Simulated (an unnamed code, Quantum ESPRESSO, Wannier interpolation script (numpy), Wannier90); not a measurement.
# VRu: anisotropy of the anomalous Hall effect

The moments of VRu are set along different axes. Does the Hall vector follow them, and does its size change?

Calculated with the unnamed code; PBE, plane waves, spinors with spin–orbit coupling; Wannier interpolation.

## Step 1: Set-up

The structure is cubic, space group Pm-3m (No. 221). The conventional cell has a = 2.990 Å, b = 2.990 Å, c = 2.990 Å, α = 90.00°, β = 90.00°, γ = 90.00°. V has 8 Ru at 2.59 Å nearest. Ru has 8 V at 2.59 Å nearest. Farther neighbours are not listed.

The cell is taken from the Crystallography Open Database. 

## Step 2: SCF on spinors, the unnamed code

Anomalous and spin Hall currents need spin–orbit coupling here, so the states are spinors from the start. The run fixes the density and the energy scale for the windows of the Wannier step. With the coupling on, the direction of the moments lowers the symmetry and decides which components may be finite. A path through the zone is solved too, as a test for the model.

Starting order: parallel moments, majority spin along (0.00, 0.00, 1.00).

input.yaml reads:

```yaml
crystal:
  lattice:
    - [2.99, 0.0, 0.0]
    - [0.0, 2.99, 0.0]
    - [0.0, 0.0, 2.99]
  atoms:
    - { symbol: V, position: [0.5, 0.5, 0.5], spin: 1.5, spin_axis: [0.0, 0.0, 1.0] }
    - { symbol: Ru, position: [0.0, 0.0, 0.0], spin: 1.5, spin_axis: [0.0, 0.0, 1.0] }
kpoints:
  mp_grid: { grid: [7, 7, 7] }
  band_path:
    path:
      - [0.0, 0.0, 0.0]
      - [0.0, 0.5, 0.0]
      - [0.5, 0.5, 0.0]
      - [0.0, 0.0, 0.0]
      - [0.5, 0.5, 0.5]
      - [0.0, 0.5, 0.0]
    npoints: 15
scf:
  occupations: { method: fermi_dirac, width: 0.05 }
  n_extra_bands: 25
  max_iter: 120
hamiltonian:
  xc: pbe
  pseudopotentials: { kind: nc_fr }
magnetization:
  noncollinear: true
  spin_orbit: true
basis:
  ecutwfc: 910.0
output:
  write_bands: true
  eigenvalues: true
checkpoint:
  write: ck
```

Command:

```console
$ dft run input.yaml --threads 2 --pin off --max-ram 6144MiB --backend cpu --events-out ev --progress --plain --runs-dir out
```

Numbers of over 12 decimals in the logs are rounded to 6 here.

Log:

```text
Warning: basis.ecutwfc = 910 eV is below the records' recommended 1142.878222 eV, and the density's cutoff is lower with it unless basis.ecutrho_ratio is high enough to keep the records' density cutoff: compare with a run at a higher cutoff
scf.n_extra_bands = 25 over 29 filled bands (N_el = 29.0): the run solves 54 bands
Engine: dft, aarch64-unknown-linux-gnu
Pseudopotentials: kind: nc_fr
[...]
k-point 0: bands = [... 25 lower, 19.0721, 19.1700, 19.2079, 21.7191, 21.7194, 21.9763, 21.9767, 23.1853, ... 21 higher]
  k-point 1: bands = [... 25 lower, 19.0583, 19.2139, 19.2982, 21.3556, 21.6122, 21.8604, 22.1153, 22.5426, ... 21 higher]
  k-point 2: bands = [... 25 lower, 18.9907, 19.6085, 19.6901, 20.4153, 20.6781, 21.3891, 21.4789, 21.8899, ... 21 higher]
  k-point 39: bands = [... 25 lower, 19.0440, 19.0974, 19.1499, 21.5307, 21.5399, 21.5814, 21.5923, 22.5333, ... 21 higher]
[key lines of the parts left out:]
SCF converged after 21 iterations
Magnetization: |M| = 0.5052 μB,  M = (+0.0000, +0.0000, +0.5052) μB
Free energy (F): -4759.052493 eV
Fermi energy:    21.150908 eV
```

The job ended after 61 s (2 threads of Arm Neoverse V2, shared host; peak memory 0.53 GiB; 1.9 min of CPU time).

Read from the output:

- Fermi energy: 21.15 eV
- magnetization: 0.5052 μB

The largest moment ends at 0.49 μB, far under the largest typed one.

The cutoff lies under the one recommended for these potentials, to save time; total energies need not be converged at it.

## Step 3: The Wannier set

The dense sums are done on a tight-binding model made from this coarse mesh. The frozen window covers the Fermi energy, where the model has to be best; the outer window reaches high to give the trial orbitals states to project on.

Trial orbitals: V 4s, V 4p, V 3d, Ru 5s, Ru 5p and Ru 4d (36 spinor functions). The windows are counted from the Fermi energy of the run before: outer to 44.2 eV above it, frozen to 3.0 eV.

input.yaml, the sections that differ from step 2:

```yaml
kpoints:
  mp_grid: { grid: [7, 7, 7] }
checkpoint:
  read: ck
  post_process_only: true
output:
  wannier:
    kmesh: [5, 5, 5]
    projections:
      - { species: V, l: s, shell: 4 }
      - { species: V, l: p, shell: 4 }
      - { species: V, l: d, shell: 3 }
      - { species: Ru, l: s, shell: 5 }
      - { species: Ru, l: p, shell: 5 }
      - { species: Ru, l: d, shell: 4 }
    seedname: w
    disentanglement: { window: [12.94, 65.33], frozen_window: [12.94, 24.15] }
# crystal, scf, hamiltonian, magnetization, basis: as in step 2
```

Log:

```text
[...]
V: the file doesn't list 4p, so it is added from the neutral free atom
Ru: the file doesn't list 5p, so it is added from the neutral free atom
[...]
Crystal: 2 atoms, lattice volume = 26.731 Å³
Basis set: ecut = 910 eV, 1743 PW (Γ)
Bands: 54, of which v1, the nominal top of the filled ones, is band 29 counted from 1 (28 counted from 0)
Symmetry: 8 space group operations + 8 with time reversal
[...]
--- Band table (eV; the first three rows and the last of 40) ---
  k-point 0: bands = [... 25 lower, 19.0721, 19.1700, 19.2079, 21.7191, 21.7194, 21.9763, 21.9767, 23.1853, ... 21 higher]
  k-point 1: bands = [... 25 lower, 19.0583, 19.2139, 19.2982, 21.3556, 21.6122, 21.8604, 22.1153, 22.5426, ... 21 higher]
  k-point 2: bands = [... 25 lower, 18.9907, 19.6085, 19.6901, 20.4153, 20.6781, 21.3891, 21.4789, 21.8899, ... 21 higher]
  k-point 39: bands = [... 25 lower, 19.0440, 19.0974, 19.1499, 21.5307, 21.5399, 21.5814, 21.5923, 22.5333, ... 21 higher]
[key lines of the parts left out:]
Magnetization: |M| = 0.5052 μB,  M = (+0.0000, +0.0000, +0.5052) μB
Free energy (F): -4759.052493 eV
Fermi energy:    21.150908 eV
```

It took 86 s on 2 threads; peak memory 1.3 GiB.

The run warns that some states missed the solver's threshold; the test on the path below shows whether that reached the model.

The run wrote the overlaps, projections and energies for the next step.

## Step 4: Interpolation on dense meshes

The Berry curvature peaks sharply where spin–orbit coupling splits states near the Fermi energy, so the sum is repeated on finer meshes, and a temperature smooths the occupation step.

A script picks the subspace from the projections, lowers the spread by a short descent, and takes spin and orbital operators from the orthonormalised projections. Pairs of states closer than 0.02 eV are damped in the spin and orbital sums (the key broadening serves the optics alone). Meshes are rounded to multiples of the Wannier mesh, and the results are averaged over the point group, which imposes its zeros and equalities. The tops of the windows are set anew from the energies on the Wannier mesh. Vectors are given as (σ_yz, σ_zx, σ_xy). The axis is that of the majority spin, which the programs print as a positive magnetization (up less down electrons); the magnetic moment of electrons points against their spin, so papers that count along it give the other sign.

berry.in reads:

```
seed = w
model = projections
fermi_energy = 21.15091
temperature = 200
threads = 2
electrons = 13
moments = -0.000 0.000 0.493  -0.000 -0.000 -0.047
meshes = 20 20 20  40 40 40  60 60 60
reduce_mesh = true
outer_window = 12.94 65.21
frozen_window = 12.94 24.15
subspace_iterations = 15
spread_steps = 150
start = atomic
broadening = 0.05
plane = -0.0 -0.5 -0.5  0 1 0  0 0 1
plane_points = 61
node_window = 0.2
node_mesh = 14
tight_binding_limit = true
bands_file = bands.tsv
path = 0 0 0  0 0.5 0  0.5 0.5 0  0 0 0  0.5 0.5 0.5  0 0.5 0
check_window = 1.5
```

Command:

```console
$ python berry.py berry.in
```

Log:

```text
Wannier interpolation of Berry-phase quantities

 bands 86, functions 36, k-points 125 (5 5 5), neighbours 6
 states in the outer window: 64 to 69; frozen: 20 to 22
 subspace: Omega_I = 27.1941 A^2 after 15 iterations; least singular value of the projections 3.55e-02; spread descent 49 steps; share on the trial orbitals 0.9873
 total spread 43.7792 A^2
   n      centre (A)                     spread (A^2)
   1    1.4950    1.4950    1.4950     1.5121
   2    1.4950    1.4950    1.4950     1.5136
   3    1.4950    1.4950    1.4950     1.8570
   4    1.4950    1.4950    1.4950     1.8722
   5    1.4950    1.4950    1.4950     1.8570
   6    1.4950    1.4950    1.4950     1.8722
[...]
sums are averaged over 16 operations of the point group (8 with time reversal)
 Fermi level of the model for 13 electrons at 200 K: 21.1725 eV (+22 meV from the typed one)

 bands on the path within 1.5 eV of the Fermi level: miss against the run's own, r.m.s. 15.5 meV, largest 98 meV (1117 levels)
 model ready after 18 s

 anomalous Hall conductivity at the Fermi level (S/cm)
   mesh            T = 0: yz          zx          xy    |  T: yz          zx          xy       seconds   points summed
   20   20   20          0.0         0.0       -65.4  |         0.0         0.0      -228.8      10.3      8000
   40   40   40          0.0         0.0      -215.8  |         0.0         0.0      -283.4      12.5      9375
   60   60   60          0.0         0.0      -215.7  |         0.0         0.0      -273.3      36.9     24500
 mesh 20 20 20: spin Hall z:xy x:yz y:zx      -3.3    -184.5    -392.6; orbital    4648.6    4664.4    4831.6; Nernst   0.000   0.000  -2.728
 mesh 40 40 40: spin Hall z:xy x:yz y:zx      35.2    -292.8    -312.6; orbital    4804.2    4724.5    4725.5; Nernst   0.000   0.000  -1.634
 mesh 60 60 60: spin Hall z:xy x:yz y:zx      27.5    -220.3    -261.5; orbital    4750.8    4674.6    4695.8; Nernst   0.000   0.000  -2.287
 without the off-diagonal position elements, mesh 40 40 40, at T:         0.0         0.0      -282.1
 largest part removed by the averaging on the shifted mesh 20 20 20 (noise of model and mesh): ahc 34, shc 51, ohc 191

 at the Fermi level, T = 200 K: states below 13.000, density of states 2.670 /eV a cell
 anomalous Nernst conductivity yz zx xy (A/(m K)):     0.000     0.000    -2.287
 plasma energies xx yy zz (eV):    6.302    6.302    6.305
 spin moment of the model (muB):    0.000    0.000    0.578
 orbital moment about the atoms (muB):   0.0000   0.0000  -0.0101
 spin Hall conductivity ((hbar/e) S/cm); rows current, columns field
   x         0.0        0.0        0.0
             0.0        0.0     -220.3
             0.0      261.5        0.0
   y         0.0        0.0      220.3
             0.0        0.0        0.0
          -261.5        0.0        0.0
   z         0.0       27.5        0.0
           -27.5        0.0        0.0
             0.0        0.0        0.0
 orbital (atom-centred) Hall conductivity ((hbar/e) S/cm); rows current, columns field
   x         0.0        0.0        0.0
             0.0        0.0     4674.6
             0.0    -4695.8        0.0
   y         0.0        0.0    -4674.6
             0.0        0.0        0.0
          4695.8        0.0        0.0
   z         0.0     4750.8        0.0
         -4750.8        0.0        0.0
             0.0        0.0        0.0
[...]
curvature map on 61 x 61 points: largest |Omega| x y z (A^2)        0.0      262.6      264.6

 touching points of neighbouring bands within 0.2 eV: 40 found (20 s; the search isn't exhaustive)
    k (fractional)              lower band  E-EF (eV)  Chern number
  -0.2018   0.1551  -0.5000       13      -0.174 line or unresolved
   0.1551  -0.2018  -0.5000       13      -0.174 line or unresolved
  -0.1997   0.5000   0.1583       13      -0.173 line or unresolved
   0.5000  -0.1997   0.1583       13      -0.173 line or unresolved
   0.3853  -0.2100   0.0000       14      -0.179 line or unresolved
  -0.2100   0.3853   0.0000       14      -0.179 line or unresolved
  -0.4610   0.0250  -0.5000        9      -0.067 line or unresolved
   0.0250  -0.4610   0.5000        9      -0.067 line or unresolved
   0.3059   0.2240   0.0000       14       0.021 line or unresolved
   0.2240   0.3059   0.0000       14       0.021 line or unresolved
  -0.4618  -0.4937   0.0000        9      -0.054 line or unresolved
   0.0192   0.2757   0.2349       14       0.113 line or unresolved
   0.2757   0.0192   0.2349       14       0.113 line or unresolved
   0.1494   0.0000  -0.2521       15       0.101 line or unresolved
   0.0000   0.1494  -0.2521       15       0.101 line or unresolved
   0.3959  -0.2089   0.0000       14      -0.196 line or unresolved
  -0.2089   0.3959   0.0000       14      -0.196 line or unresolved
   0.1555   0.2259   0.0000       13      -0.011 line or unresolved
   0.2259   0.1555   0.0000       13      -0.011 line or unresolved
  -0.0394  -0.4671  -0.5000        9      -0.008 line or unresolved
  -0.4671  -0.0394   0.5000        9      -0.008 line or unresolved
   0.1601  -0.1936   0.0000       13       0.109 line or unresolved
  -0.1936   0.1601   0.0000       13       0.109 line or unresolved
  -0.1504   0.0000   0.2943       14      -0.107       -1
   0.0000  -0.1504   0.2943       14      -0.107       -1
  -0.4681  -0.4780   0.0000        9      -0.050 line or unresolved
   0.0000   0.1181  -0.4078       16       0.102 line or unresolved
   0.1997  -0.5000  -0.1583       13      -0.173 line or unresolved
  -0.5000   0.1997  -0.1583       13      -0.173 line or unresolved
   0.2757  -0.0192  -0.2349       14       0.113 line or unresolved
  -0.0192   0.2757  -0.2349       14       0.113 line or unresolved
  -0.2769   0.0000   0.2303       14       0.097 line or unresolved
   0.0000  -0.2769   0.2303       14       0.097 line or unresolved
   0.0700   0.0060  -0.5000       16      -0.035 line or unresolved
   0.0060   0.0700  -0.5000       16      -0.035 line or unresolved
   0.2191   0.3589  -0.1248       13      -0.011 line or unresolved
   0.3589   0.2191  -0.1248       13      -0.011 line or unresolved
   0.1486  -0.2497   0.0000       15       0.114 line or unresolved
  -0.2497   0.1486   0.0000       15       0.114 line or unresolved
   0.2088  -0.1426  -0.5000       13      -0.179 line or unresolved

 done after 113 s
```

Elapsed: 1.9 min, on 2 threads; peak memory 0.57 GiB; 3.1 min of CPU time.

Counting electrons on the dense mesh moves the Fermi energy by +22 meV from the typed one; the mesh and smearing of the self-consistent run and the miss of the model all enter. All sums of the script use the moved value.

The model follows the run's bands within 1.5 eV of the Fermi energy to 16 meV r.m.s. and 98 meV at worst, inside the 50 and 400 meV that were set as limits.

On the meshes from coarse to fine the Hall conductivity along the spin axis at 200 K reads -229, -283 and -273 S/cm. The last step changes it by about 4 %.

On the meshes from coarse to fine the spin Hall component z:xy at 200 K reads -3, 35 and 28 (hbar/e) S/cm. The value is small, and the last step changes it by about 8.

T = 200 K, mesh [60, 60, 60]. Table of anomalous Hall conductivity, xy by shift of the Fermi energy, zero at the neutral filling:

| shift of the Fermi energy (eV) | anomalous Hall conductivity, xy (S/cm) |
| --- | --- |
| -1.50 | 65.5 |
| -1.40 | 10.5 |
| -1.30 | -42.1 |
| -1.20 | 78.5 |
| -1.10 | 32 |
| -1.00 | 4.4 |
| -0.90 | 11.1 |
| -0.80 | 9.3 |
| -0.65 | 46.8 |
| -0.55 | 116 |
| -0.45 | 89.6 |
| -0.35 | 125 |
| -0.25 | -64.3 |
| -0.15 | -400 |
| -0.05 | -655 |
| 0.00 | -273 |
| 0.05 | -158 |
| 0.15 | -161 |
| 0.25 | -491 |
| 0.35 | 329 |
| 0.45 | -261 |
| 0.55 | -10.5 |
| 0.65 | 73.3 |
| 0.80 | 19.5 |
| 0.90 | 154 |
| 1.00 | 287 |
| 1.10 | -4.5 |
| 1.20 | 499 |
| 1.30 | -76.3 |
| 1.40 | -1019 |
| 1.50 | -288 |

T = 200 K, mesh [60, 60, 60]. Table of spin Hall conductivity, z:xy by shift of the Fermi energy, zero at the neutral filling:

shift of the Fermi energy (eV), spin Hall conductivity, z:xy ((hbar/e) S/cm) and a bar from the least value:
```
    -1.50          7 ########
    -1.35         53 ###########
    -1.20         21 #########
    -1.05        -16 ######
    -0.95        -25 ######
    -0.80        -26 ######
    -0.65        -53 ####
    -0.50        -76 ##
    -0.35          6 ########
    -0.20        145 #################
    -0.05        180 ###################
     0.00         28 #########
     0.05        -21 ######
     0.20        212 #####################
     0.35        149 #################
     0.50        292 ##########################
     0.65        348 ##############################
     0.80        251 ########################
     0.95        174 ###################
     1.05         96 ##############
     1.20          3 ########
     1.35       -109 
     1.50       -115
```

## Step 5: The state with spin–orbit coupling, the unnamed code

The moments are set along another axis, and the chain is run anew.

Starting order: parallel moments, majority spin along (0.58, 0.58, 0.58).

input.yaml, the sections that differ from step 3:

```yaml
crystal:
  lattice:
    - [2.99, 0.0, 0.0]
    - [0.0, 2.99, 0.0]
    - [0.0, 0.0, 2.99]
  atoms:
    - { symbol: V, position: [0.5, 0.5, 0.5], spin: 1.5, spin_axis: [0.57735027, 0.57735027, 0.57735027] }
    - { symbol: Ru, position: [0.0, 0.0, 0.0], spin: 1.5, spin_axis: [0.57735027, 0.57735027, 0.57735027] }
kpoints:
  mp_grid: { grid: [7, 7, 7] }
  band_path:
    path:
      - [0.0, 0.0, 0.0]
      - [0.0, 0.5, 0.0]
      - [0.5, 0.5, 0.0]
      - [0.0, 0.0, 0.0]
      - [0.5, 0.5, 0.5]
      - [0.0, 0.5, 0.0]
    npoints: 15
output:
  write_bands: true
  eigenvalues: true
checkpoint:
  write: ck
# scf, hamiltonian, magnetization, basis: as in step 3
```

Command:

```console
$ dft run input.yaml --threads 2 --pin off --max-ram 6144MiB --backend cpu --events-out ev --progress --plain --runs-dir out
```

Log:

```text
[...]
Crystal: 2 atoms, lattice volume = 26.731 Å³
Basis set: ecut = 910 eV, 1743 PW (Γ)
Bands: 54, of which v1, the nominal top of the filled ones, is band 29 counted from 1 (28 counted from 0)
Symmetry: 6 space group operations + 6 with time reversal
[...]
k-points: 44 of 343 (time reversal used)
[...]
k-point 0: bands = [... 25 lower, 19.0723, 19.1698, 19.2080, 21.7192, 21.7193, 21.9765, 21.9765, 23.1852, ... 21 higher]
  k-point 1: bands = [... 25 lower, 19.0600, 19.2029, 19.3026, 21.3558, 21.6120, 21.8600, 22.1161, 22.5582, ... 21 higher]
  k-point 2: bands = [... 25 lower, 18.9826, 19.6090, 19.6892, 20.4158, 20.6779, 21.4057, 21.4570, 21.9104, ... 21 higher]
  k-point 43: bands = [... 25 lower, 19.0474, 19.0905, 19.1529, 21.5324, 21.5377, 21.5840, 21.5902, 22.5336, ... 21 higher]
[key lines of the parts left out:]
SCF converged after 19 iterations
Magnetization: |M| = 0.5051 μB,  M = (+0.2916, +0.2916, +0.2916) μB
Free energy (F): -4759.052493 eV
Fermi energy:    21.150910 eV
```

The job ended after 74 s (2 threads; peak memory 0.51 GiB).

This step gave:

* Fermi energy: 21.15 eV
* magnetization: 0.5051 μB

The largest moment ends at 0.49 μB, far under the largest typed one.

## Step 6: Wannier functions

The Wannier step is made anew for this run.

Trial orbitals: V 4s, V 4p, V 3d, Ru 5s, Ru 5p and Ru 4d (36 spinor functions). The windows are counted from the Fermi energy of the run before: outer to 44.2 eV above it, frozen to 3.0 eV.

input.yaml, the sections that differ from step 5:

```yaml
kpoints:
  mp_grid: { grid: [7, 7, 7] }
checkpoint:
  read: ck
  post_process_only: true
output:
  wannier:
    kmesh: [5, 5, 5]
    projections:
      - { species: V, l: s, shell: 4 }
      - { species: V, l: p, shell: 4 }
      - { species: V, l: d, shell: 3 }
      - { species: Ru, l: s, shell: 5 }
      - { species: Ru, l: p, shell: 5 }
      - { species: Ru, l: d, shell: 4 }
    seedname: w
    disentanglement: { window: [12.94, 65.33], frozen_window: [12.94, 24.15] }
# crystal, scf, hamiltonian, magnetization, basis: as in step 5
```

Log:

```text
[...]
V: the file doesn't list 4p, so it is added from the neutral free atom
Ru: the file doesn't list 5p, so it is added from the neutral free atom
[...]
Crystal: 2 atoms, lattice volume = 26.731 Å³
Basis set: ecut = 910 eV, 1743 PW (Γ)
Bands: 54, of which v1, the nominal top of the filled ones, is band 29 counted from 1 (28 counted from 0)
Symmetry: 6 space group operations + 6 with time reversal
[...]
--- Band table (eV; the first three rows and the last of 44) ---
  k-point 0: bands = [... 25 lower, 19.0723, 19.1698, 19.2080, 21.7192, 21.7193, 21.9765, 21.9765, 23.1852, ... 21 higher]
  k-point 1: bands = [... 25 lower, 19.0600, 19.2029, 19.3026, 21.3558, 21.6120, 21.8600, 22.1161, 22.5582, ... 21 higher]
  k-point 2: bands = [... 25 lower, 18.9826, 19.6090, 19.6892, 20.4158, 20.6779, 21.4057, 21.4570, 21.9104, ... 21 higher]
  k-point 43: bands = [... 25 lower, 19.0474, 19.0905, 19.1529, 21.5324, 21.5377, 21.5840, 21.5902, 22.5336, ... 21 higher]
[key lines of the parts left out:]
Magnetization: |M| = 0.5051 μB,  M = (+0.2916, +0.2916, +0.2916) μB
Free energy (F): -4759.052493 eV
Fermi energy:    21.150910 eV
```

Elapsed: 1.9 min, on 2 threads; peak memory 1.3 GiB.

The run warns that some states missed the solver's threshold; the test on the path below shows whether that reached the model.

The run wrote the overlaps, projections and energies for the next step.

(Continued in part 2 of 2.)

[Logs and program files are shortened in this print: banners, set-up blocks, solver, clock and traceback lines can be left out without a mark of their own.]

[Logs are printed without paths, hosts, clocks, repeated set-up lines and the standing remarks that a program may print on its own settings, such as how far it seeks lower states.]

[Hosts, paths, dates, database ids (printed as entryN), source tags and the programs' standing remarks are cut or masked in the printed files.]

[Where a cell is said to come from a database of computed structures, the database is the Materials Project.]

[Lattice constants of own cells that a recipe calls measured were typed without a cited source.]

[This study's Quantum ESPRESSO runs used version 7.5.]
